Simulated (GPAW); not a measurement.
# Cost against accuracy in the optics of PtSe2 (Sudovikovite)

How far do the settings move the optical read-outs of PtSe2 (Sudovikovite)? The cell comes from an older database entry, whose edges can differ from later determinations, mostly by under a per cent.

Program: GPAW 26.7.0. Level of theory: DFT, LDA, plane-wave PAW (GPAW data sets), scalar-relativistic, RPA, optical limit. Results are calculated unless marked as measured.

The database entry behind the starting cell has ideal inner coordinates that were not refined, so it need not match the best structure at ambient conditions.

## 1. The structure

Symmetry: P-3m1, No. 164, trigonal system. Conventional cell: a = 3.724 Å, b = 3.724 Å, c = 5.062 Å, α = 90.00°, β = 90.00°, γ = 120.00°. Pt has 6 Se at 2.49 Å nearest. Se has 3 Pt at 2.49 Å nearest. Farther neighbours and most contacts between anions are not listed.

Coordinates:

```
Pt Se
1.0
     3.72400    0.00000    0.00000
    -1.86200    3.22508    0.00000
     0.00000    0.00000    5.06200
Pt Se
1 2
Direct
  0.00000 0.00000 0.00000
  0.66667 0.33333 0.75000
  0.33333 0.66667 0.25000
```

## 2. Ground state

The self-consistent density comes first; it also tells whether there is a gap, which decides the occupations and the need for a Drude term.

This step: DFT, LDA, plane-wave PAW (GPAW data sets), scalar-relativistic, ground state (GPAW 26.7.0).

gs.py

```python
from ase import Atoms
from ase.dft.bandgap import bandgap
from gpaw import GPAW, PW, FermiDirac

atoms = Atoms(['Pt', 'Se', 'Se'],
              cell=[[3.724000000004, 0.000000000000, 0.000000000000],
                    [-1.862000000002, 3.225078603697, 0.000000000000],
                    [0.000000000000, 0.000000000000, 5.062000000000]],
              scaled_positions=[[0.000000000000, 0.000000000000, 0.000000000000],
                                [0.666666666667, 0.333333333333, 0.750000000000],
                                [0.333333333333, 0.666666666667, 0.250000000000]],
              pbc=[True, True, True])
atoms.calc = GPAW(mode=PW(450), xc='LDA', kpts={'size': (9, 9, 5), 'gamma': True},
                  occupations=FermiDirac(0.05), maxiter=150, txt='gs.txt')
print('energy (eV)', atoms.get_potential_energy())
print('Fermi level (eV)', atoms.calc.get_fermi_level())
print('valence electrons', atoms.calc.get_number_of_electrons())
print('gap (eV)', bandgap(atoms.calc, output=None)[0])
print('direct gap (eV)', bandgap(atoms.calc, direct=True, output=None)[0])
atoms.calc.write('gs.gpw')
```

Launch:

```sh
$ OMP_NUM_THREADS=1 python gs.py
```

Numbers of over 12 decimals in the logs are rounded to 6 here.

The log of the run:

```text
__  _  _
 | _ |_)|_||  |
 |__||  | ||/\| - 26.7.0

Versions:
  Python: 3.12.14
  ASE:    3.29.0
  Numpy:  2.5.5
  Scipy:  1.18.1
  Libxc:  7.0.0

Input parameters:
  mode=PW(ecut=450.000000),
  kpts=MonkhorstPack(size=(9, 9, 5), gamma=True),
  maxiter=150,
  occupations=Occupations(name='fermi-dirac', width=0.05, fixmagmom=False),
  xc=XC(name='LDA')

Diagonalizing LCAO Hamiltonian
Converting LCAO to pw mode

[...]
| band index |      eig [eV] | occ [0-2] |
|          0 |       -45.842 |     2.000 |
|        ... |               |           |
|          5 |         0.859 |     2.000 |
|          6 |         1.569 |     2.000 |
[...]
|         18 |        15.332 |     0.000 |
|         19 |        15.332 |     0.000 |

No gap
No difference between direct/indirect transitions

--- standard output ---
energy (eV) -17.421252
Fermi level (eV) 8.057018
valence electrons 28.0
gap (eV) 0.0
direct gap (eV) 0.0
[key lines of the parts left out:]
Converged in 9 steps
Free energy:     -17.424961
dipole moment: (-6.436203, -11.147830, -17.497346)  # |e|*Ang
```

Run time: 20 s. Hardware: 1 thread of Arm Neoverse V1, shared host; peak memory 0.16 GiB.

Read-outs, printed or worked out from the files:

```
energy       : -17.42 eV
Fermi energy : 8.057 eV
electrons    : 28
```

There are states at the Fermi level within the smearing, so the occupations stay smeared and the carriers get a Drude term.

## 3. Bands for the response

At the fixed density, many empty bands are solved on the mesh of the response, since the spectrum sums over them.

This step: DFT, LDA, plane-wave PAW (GPAW data sets), scalar-relativistic, bands at fixed density (GPAW 26.7.0).

nscf.py

```python
from ase.dft.bandgap import bandgap
from gpaw import GPAW, FermiDirac

calc = GPAW('gs.gpw').fixed_density(kpts={'size': (18, 18, 12), 'gamma': True}, nbands=51, convergence={'bands': 45},
                                    occupations=FermiDirac(0.05), txt='nscf.txt')
print('gap (eV)', bandgap(calc, output=None)[0])
print('direct gap (eV)', bandgap(calc, direct=True, output=None)[0])
print('top band over the Fermi level (eV)', min(calc.get_eigenvalues(kpt=k)[44] for k in range(len(calc.get_ibz_k_points()))) - calc.get_fermi_level())
calc.write('full.gpw', mode='all')
```

Launch:

```sh
$ OMP_NUM_THREADS=1 python nscf.py
```

The log of the run:

```text
Diagonalizing LCAO Hamiltonian
Converting LCAO to pw mode
convergence criteria:
- Maximum integral of absolute [eigenst]ate change: 4e-08 eV^2 / valence electron
maximum number of iterations: 150

SCF iterations
|iter     |      energy | eigst |  dens |
|iter:   1||             | +3.43 |       |
|iter:   2||             | +2.11 |       |
|iter:   3||             | +1.11 |       |
[...]
|iter:  12||             | -6.66 |       |
|iter:  13||             | -7.24 |       |
|iter:  14||             | -7.74c|       |
SCF steps: 14
  __  _  _
 | _ |_)|_||  |
 |__||  | ||/\| - 26.7.0

Versions:
  Python: 3.12.14
  ASE:    3.29.0
  Numpy:  2.5.5
  Scipy:  1.18.1
  Libxc:  7.0.0

Input parameters:
  mode=PW(ecut=450.000000),
  convergence={'bands': 45},
  gpts=array([20, 20, 25]),
  kpts=MonkhorstPack(size=(18, 18, 12), gamma=True),
  maxiter=150,
  nbands=51,
  occupations=Occupations(name='fermi-dirac', width=0.05, fixmagmom=False),
  parallel={},
  xc=XC(name='LDA')

--- standard output ---
gap (eV) 0.0
direct gap (eV) 0.0
top band over the Fermi level (eV) 28.062069
```

The job ended after 9 min (1 thread; peak memory 0.7 GiB).

## 4. Dielectric function, RPA

Transitions between filled and empty bands, summed over the zone, give the optical response, so mesh, band count and broadening shape it.

The induced potential is part of this response.

This step: DFT, LDA, plane-wave PAW (GPAW data sets), scalar-relativistic, RPA, optical limit (GPAW 26.7.0).

df.py

```python
from gpaw.response.df import DielectricFunction

df = DielectricFunction('full.gpw', frequencies={'type': 'nonlinear', 'domega0': 0.03, 'omega2': 8},
                        ecut=50,
                        eta=0.1,
                        nbands=45,
                        rate=0.2,
                        txt='df.txt')
for direction in ['x', 'z']:
    df.get_dielectric_function(xc='RPA', direction=direction, filename=f'df_{direction}.csv')
```

Launch:

```sh
$ OMP_NUM_THREADS=1 python df.py
```

The log of the run:

```text
Using integrator: PointIntegrator
NonLinearFrequencyDescriptor(from 0.000 to 87.150 eV, 528 points)
Nonperiodic BCs:  [False False False]
Using integrator: PointIntegrator
NonLinearFrequencyDescriptor(from 0.000 to 87.150 eV, 528 points)
Nonperiodic BCs:  [False False False]
Using integrator: PointIntegrator

Calculating chi0 body with:
    Ground state adapter containing:
    Number of spins: 1
    Number of kpoints: 3888
    Number of irreducible kpoints: 394
    Number of completely occupied states: 13
    Number of partially occupied states: 16

[...]
Integral kind: spectral function wings

Calculating drude chi0 with:
    Number of frequency points:528
    Plasma frequency decay rate: 0.2 eV

    Ground state adapter containing:
    Number of spins: 1
    Number of kpoints: 3888
    Number of irreducible kpoints: 394
    Number of completely occupied states: 13
    Number of partially occupied states: 16

Symmetries of q_c:
    Direct symmetries (Uq -> q): 12
    Indirect symmetries (TUq -> q): 0
In total 12 allowed symmetries.

394 groups of equivalent kpoints. 89.866255% reduction.

Integral kind: intraband
Plasma frequency:
[[2.61+0.j 0.  +0.j 0.  +0.j]
 [0.  +0.j 2.61+0.j 0.  +0.j]
 [0.  +0.j 0.  +0.j 2.56+0.j]]
```

Wall time 86 s (1 thread); peak memory 0.34 GiB.

Read-outs, printed or worked out from the files:

- main peak of the optical conductivity above 1 eV, first axis: 2.616 eV

The Im ε has structure finer than the step of the table below, so its rows give means over 0.5 eV, whole bins alone (the curve runs from 0.619 to 15.0 eV). Peaks (eV: height): E ∥ x 1.18: 39.0; E ∥ z 1.11: 22.8, 2.66: 15.5, 4.98: 6.43.

The Im ε by photon energy; means over each step:

```
photon energy (eV)  E ∥ x  E ∥ z
               1.0   31.3   21.5
               1.5   28.7   14.2
               2.0   22.3   10.6
               2.5   20.9   13.5
               3.0   15.0   12.3
               3.5   9.40   6.64
               4.0   6.38   4.15
               4.5   5.24   3.81
               5.0   5.19   5.91
               5.5   5.81   4.99
               6.0   6.40   4.57
               6.5   6.74   4.11
               7.0   6.90   3.59
               7.5   6.05   3.49
               8.0   4.64   2.84
               8.5   3.39   2.61
               9.0   2.34   3.23
               9.5   2.03   3.27
              10.0   2.26   2.85
              10.5   2.60   2.68
              11.0   2.69   3.25
              11.5   2.83   3.36
              12.0   2.80   2.82
              12.5   2.45   2.55
              13.0   2.03   2.41
              13.5   1.64   2.12
              14.0   1.48   1.83
              14.5   1.39   1.66
```

## 5. ALDA kernel

ALDA on top of RPA lets exchange and correlation respond too.

This step: DFT, LDA, plane-wave PAW (GPAW data sets), scalar-relativistic, linear-response TDDFT with the ALDA kernel, optical limit (GPAW 26.7.0).

Edit df.py of step 4 so:

```diff
@@ -8,3 +8,3 @@
                         txt='df.txt')
-for direction in ['x', 'z']:
-    df.get_dielectric_function(xc='RPA', direction=direction, filename=f'df_{direction}.csv')
+for direction in ['x']:
+    df.get_dielectric_function(xc='ALDA', direction=direction, filename=f'df_{direction}.csv')
```

Launch:

```sh
$ OMP_NUM_THREADS=1 python df.py
```

The log of the run:

```text
Using integrator: PointIntegrator
NonLinearFrequencyDescriptor(from 0.000 to 87.150 eV, 528 points)
Nonperiodic BCs:  [False False False]
Using integrator: PointIntegrator
NonLinearFrequencyDescriptor(from 0.000 to 87.150 eV, 528 points)
Nonperiodic BCs:  [False False False]
Using integrator: PointIntegrator

Calculating chi0 body with:
    Ground state adapter containing:
    Number of spins: 1
    Number of kpoints: 3888
    Number of irreducible kpoints: 394
    Number of completely occupied states: 13
    Number of partially occupied states: 16

[...]
Integral kind: spectral function wings

Calculating drude chi0 with:
    Number of frequency points:528
    Plasma frequency decay rate: 0.2 eV

    Ground state adapter containing:
    Number of spins: 1
    Number of kpoints: 3888
    Number of irreducible kpoints: 394
    Number of completely occupied states: 13
    Number of partially occupied states: 16

Symmetries of q_c:
    Direct symmetries (Uq -> q): 12
    Indirect symmetries (TUq -> q): 0
In total 12 allowed symmetries.

394 groups of equivalent kpoints. 89.866255% reduction.

Integral kind: intraband
Plasma frequency:
[[2.61+0.j 0.  +0.j 0.  +0.j]
 [0.  +0.j 2.61+0.j 0.  +0.j]
 [0.  +0.j 0.  +0.j 2.56+0.j]]
```

The job ended after 93 s (1 thread; peak memory 0.78 GiB).

Read-outs, printed or worked out from the files:

- main peak of the optical conductivity above 1 eV, first axis: 2.603 eV

The runs together. Im ε against photon energy; read off at these points:

```
photon energy (eV)  base run  ALDA kernel
              1.00      31.7         33.2
              1.18      39.0         40.8
              1.50      26.8         28.1
              2.00      22.4         23.6
              2.50      20.8         22.0
              3.00      14.9         15.1
              3.50      9.45         9.42
              4.00      6.20         6.19
              4.50      5.10         5.12
              5.00      5.27         5.34
              5.50      5.91         6.02
              6.00      6.24         6.35
              6.50      6.88         7.02
              7.00      6.90         6.95
              7.50      5.98         5.90
              8.00      4.59         4.55
              8.50      3.31         3.28
              9.00      2.31         2.34
              9.50      1.97         2.04
             10.00      2.21         2.32
             10.50      2.55         2.67
             11.00      2.65         2.83
             11.50      2.80         2.96
             12.00      2.78         2.88
             12.50      2.41         2.43
             13.00      2.03         2.03
             13.50      1.66         1.66
             14.00      1.51         1.55
             14.50      1.40         1.45
```

The conductivity's main peak above 1 eV goes from 2.62 to 2.60 eV, at about the same cost with the bands' step included (this step alone took 93 s, against 86 s). The two runs hold different numbers of directions, so their times don't compare closely.

## 6. One more variant

In this try the input is made faulty on purpose, to show what that does.

This step: DFT, LDA, plane-wave PAW (GPAW data sets), scalar-relativistic, RPA, optical limit (GPAW 26.7.0).

df.py

```python
from gpaw.response.df import DielectricFunction

df = DielectricFunction('full.gpw', frequencies={'type': 'nonlinear', 'domega0': 0.03, 'omega2': 8},
                        ecut=1,
                        eta=0.1,
                        nbands=45,
                        rate=0.2,
                        txt='df.txt')
for direction in ['x']:
    df.get_dielectric_function(xc='RPA', direction=direction, filename=f'df_{direction}.csv')
```

Launch:

```sh
$ OMP_NUM_THREADS=1 python df.py
```

The log of the run:

```text
Using integrator: PointIntegrator
NonLinearFrequencyDescriptor(from 0.000 to 87.150 eV, 528 points)
Nonperiodic BCs:  [False False False]
Using integrator: PointIntegrator
NonLinearFrequencyDescriptor(from 0.000 to 87.150 eV, 528 points)
Nonperiodic BCs:  [False False False]
Using integrator: PointIntegrator

Calculating chi0 body with:
    Ground state adapter containing:
    Number of spins: 1
    Number of kpoints: 3888
    Number of irreducible kpoints: 394
    Number of completely occupied states: 13
    Number of partially occupied states: 16

    Linear response parametrization:
    q_c: [0.0, 0.0, 0.0]
    Number of frequency points: 528
    Planewave cutoff: 1.0
    Number of bands: 45
    Number of planewaves: 1
    Broadening (eta): 0.1

Integrating chi0 body.

Symmetries of q_c:
    Direct symmetries (Uq -> q): 12
    Indirect symmetries (TUq -> q): 0
In total 12 allowed symmetries.

394 groups of equivalent kpoints. 89.866255% reduction.

Integral kind: spectral function

Calculating chi0 optical extensions with:
    Ground state adapter containing:
    Number of spins: 1
    Number of kpoints: 3888
    Number of irreducible kpoints: 394
    Number of completely occupied states: 13
    Number of partially occupied states: 16

    Linear response parametrization:
    Number of frequency points: 528
    Planewave cutoff: 1.0
    Number of bands: 45
    Number of planewaves: 1
    Broadening (eta): 0.1
Integrating chi0 head and wings.

Symmetries of q_c:
    Direct symmetries (Uq -> q): 12
    Indirect symmetries (TUq -> q): 0
In total 12 allowed symmetries.

394 groups of equivalent kpoints. 89.866255% reduction.

Integral kind: spectral function wings

Calculating drude chi0 with:
    Number of frequency points:528
    Plasma frequency decay rate: 0.2 eV

    Ground state adapter containing:
    Number of spins: 1
    Number of kpoints: 3888
    Number of irreducible kpoints: 394
    Number of completely occupied states: 13
    Number of partially occupied states: 16

Symmetries of q_c:
    Direct symmetries (Uq -> q): 12
    Indirect symmetries (TUq -> q): 0
In total 12 allowed symmetries.

394 groups of equivalent kpoints. 89.866255% reduction.

Integral kind: intraband
Plasma frequency:
[[2.61+0.j 0.  +0.j 0.  +0.j]
 [0.  +0.j 2.61+0.j 0.  +0.j]
 [0.  +0.j 0.  +0.j 2.56+0.j]]
```

Elapsed: 82 s, on 1 thread; peak memory 0.28 GiB.

The run finished. A setting was moved off its sound value on purpose, so it serves as a test and not as the result.

The fault put into the input: a local-field cutoff so low that hardly any G vector is left.

The cure is to go back to the base run's input.

The conductivity's main peak above 1 eV goes from 2.62 to 2.60 eV, at about the same cost with the bands' step included (this step alone took 82 s, against 86 s).

The runs together. Table of Im ε by photon energy; read off at these points:

```
photon energy (eV)  sound run  this run
              1.00       31.7      34.2
              1.18       39.0      42.1
              1.50       26.8      29.0
              2.00       22.4      24.6
              2.50       20.8      22.8
              3.00       14.9      15.3
              3.50       9.45      9.46
              4.00       6.20      6.19
              4.50       5.10      5.09
              5.00       5.27      5.35
              5.50       5.91      6.12
              6.00       6.24      6.42
              6.50       6.88      7.03
              7.00       6.90      6.96
              7.50       5.98      5.94
              8.00       4.59      4.84
              8.50       3.31      3.55
              9.00       2.31      2.63
              9.50       1.97      2.35
             10.00       2.21      2.80
             10.50       2.55      3.17
             11.00       2.65      3.45
             11.50       2.80      3.55
             12.00       2.78      3.29
             12.50       2.41      2.71
             13.00       2.03      2.27
             13.50       1.66      1.91
             14.00       1.51      1.87
             14.50       1.40      1.82
```

## 7. Local-field cutoff, 20 eV

The size of the dielectric matrix is changed.

df.py

```python
from gpaw.response.df import DielectricFunction

df = DielectricFunction('full.gpw', frequencies={'type': 'nonlinear', 'domega0': 0.03, 'omega2': 8},
                        ecut=20,
                        eta=0.1,
                        nbands=45,
                        rate=0.2,
                        txt='df.txt')
for direction in ['z']:
    df.get_dielectric_function(xc='RPA', direction=direction, filename=f'df_{direction}.csv')
```

Launch:

```sh
$ OMP_NUM_THREADS=1 python df.py
```

The log of the run:

```text
Using integrator: PointIntegrator
NonLinearFrequencyDescriptor(from 0.000 to 87.150 eV, 528 points)
Nonperiodic BCs:  [False False False]
Using integrator: PointIntegrator
NonLinearFrequencyDescriptor(from 0.000 to 87.150 eV, 528 points)
Nonperiodic BCs:  [False False False]
Using integrator: PointIntegrator

Calculating chi0 body with:
    Ground state adapter containing:
    Number of spins: 1
    Number of kpoints: 3888
    Number of irreducible kpoints: 394
    Number of completely occupied states: 13
    Number of partially occupied states: 16

[...]
Integral kind: spectral function wings

Calculating drude chi0 with:
    Number of frequency points:528
    Plasma frequency decay rate: 0.2 eV

    Ground state adapter containing:
    Number of spins: 1
    Number of kpoints: 3888
    Number of irreducible kpoints: 394
    Number of completely occupied states: 13
    Number of partially occupied states: 16

Symmetries of q_c:
    Direct symmetries (Uq -> q): 12
    Indirect symmetries (TUq -> q): 0
In total 12 allowed symmetries.

394 groups of equivalent kpoints. 89.866255% reduction.

Integral kind: intraband
Plasma frequency:
[[2.61+0.j 0.  +0.j 0.  +0.j]
 [0.  +0.j 2.61+0.j 0.  +0.j]
 [0.  +0.j 0.  +0.j 2.56+0.j]]
```

It took 83 s on 1 thread; peak memory 0.28 GiB.

Numbers from this step:

```
main peak of the conductivity above 1 eV, E along z : 11.29 eV
```

The local-field cutoff is low, so local fields may not be converged.

The Im ε has structure finer than the step of the table below, so its rows give means over 0.5 eV, whole bins alone (the curve runs from 0.619 to 15.0 eV). Peaks (eV: height): base run 1.11: 22.8, 2.66: 15.5, 4.98: 6.43; local-field cutoff, 20 eV 1.11: 22.9, 2.66: 15.6, 4.98: 6.54.

The runs together. The Im ε by photon energy; means over each step:

```
photon energy (eV)  base run  local-field cutoff, 20 eV
               1.0      21.5                       21.6
               1.5      14.2                       14.2
               2.0      10.6                       10.7
               2.5      13.5                       13.6
               3.0      12.3                       12.2
               3.5      6.64                       6.63
               4.0      4.15                       4.16
               4.5      3.81                       3.80
               5.0      5.91                       6.01
               5.5      4.99                       5.08
               6.0      4.57                       4.75
               6.5      4.11                       4.30
               7.0      3.59                       3.81
               7.5      3.49                       3.69
               8.0      2.84                       3.04
               8.5      2.61                       2.86
               9.0      3.23                       3.55
               9.5      3.27                       4.06
              10.0      2.85                       3.67
              10.5      2.68                       3.58
              11.0      3.25                       4.34
              11.5      3.36                       4.09
              12.0      2.82                       3.33
              12.5      2.55                       3.07
              13.0      2.41                       2.76
              13.5      2.12                       2.37
              14.0      1.83                       2.08
              14.5      1.66                       1.93
```

(Continued in part 2 of 2.)

[Machine, clock and banner lines and Python warnings are left out of the logs.]

[Logs are printed without paths, hosts, clocks, repeated set-up lines and the standing remarks that a program may print on its own settings, such as how far it seeks lower states.]

[Hosts, paths, dates, database ids (printed as entryN), source tags and the programs' standing remarks are cut or masked in the printed files.]
